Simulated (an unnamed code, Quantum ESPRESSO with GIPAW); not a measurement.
# CH4N2O: working out the 17O quadrupolar coupling

A plane-wave PAW calculation (PBEsol, the unnamed code) gives this electric field gradient, in 10²¹ V/m² and Cartesian axes, at one O site of CH4N2O (atom 1; bound to C; site symmetry 2mm):

```
     -6.1179        5.9643        0.0000
      5.9643       -6.1179        0.0000
      0.0000        0.0000       12.2357
```

17O has spin 5/2, Q = -0.02558 barn and |γ|/2π = 5.7742 MHz/T. The cell is the P-42_1m form of a database entry, atoms relaxed, static and at 0 K. 

**Task.** Find C_Q, η_Q and ν_Q, and the shift and width of the central transition under fast MAS at 18.8 T and 20 T.

1. The tensor is symmetric and traceless. Its eigenvalues, ordered by size, are V_xx = -0.1536, V_yy = -12.0822 and V_zz = 12.2357.

2. η_Q = (V_xx − V_yy)/V_zz = 0.975.

3. C_Q = eQV_zz/h. One unit of 10²¹ V/m² with one barn gives 24.18 MHz, so C_Q = 24.18 × −0.02558 × 12.2357 = -7.568 MHz. A spectrum shows its size, not its sign.

4. ν_Q = 3C_Q/[2I(2I−1)] = 1.135 MHz in size, and P_Q = |C_Q|√(1 + η²/3) = 8.685 MHz.

5. The resonances lie at ν0 = 108.56 and 115.48 MHz, so ν_Q/ν0 is 0.010 at most and second order holds. The centre of gravity moves by δ_Q = −(3/40)(P_Q/ν0)² F × 10⁶ ppm, with F = [I(I+1) − 3/4]/[I²(2I−1)²] = 0.08: -38.4 ppm at 18.8 T and -33.9 ppm at 20 T.

6. Summing the second-order term over orientations gives a full width of 84.4 ppm (9.2 kHz) and 74.6 ppm (8.6 kHz). In ppm both fall as 1/B²: (18.8/20)² = 0.884. The spinning rate must pass the static width for this shape to show cleanly.

Cost of the run (unnamed code, SCF and fields at the nuclei, PBEsol, H4CN2O, 16 atoms, k-mesh 3×3×4, cutoff 420 eV): 0.68 s of wall time on 8 threads of Arm Neoverse V2, shared host.

[Banner, clock, file and message-heading lines were taken out of the pw.x and gipaw.x logs.]

[Logs are printed without paths, hosts, clocks, repeated set-up lines and the standing remarks that a program may print on its own settings, such as how far it seeks lower states.]

[Hosts, paths, dates, database ids (printed as entryN), source tags and the programs' standing remarks are cut or masked in the printed files.]

[This study's Quantum ESPRESSO runs used a patched development version (8.0dev).]
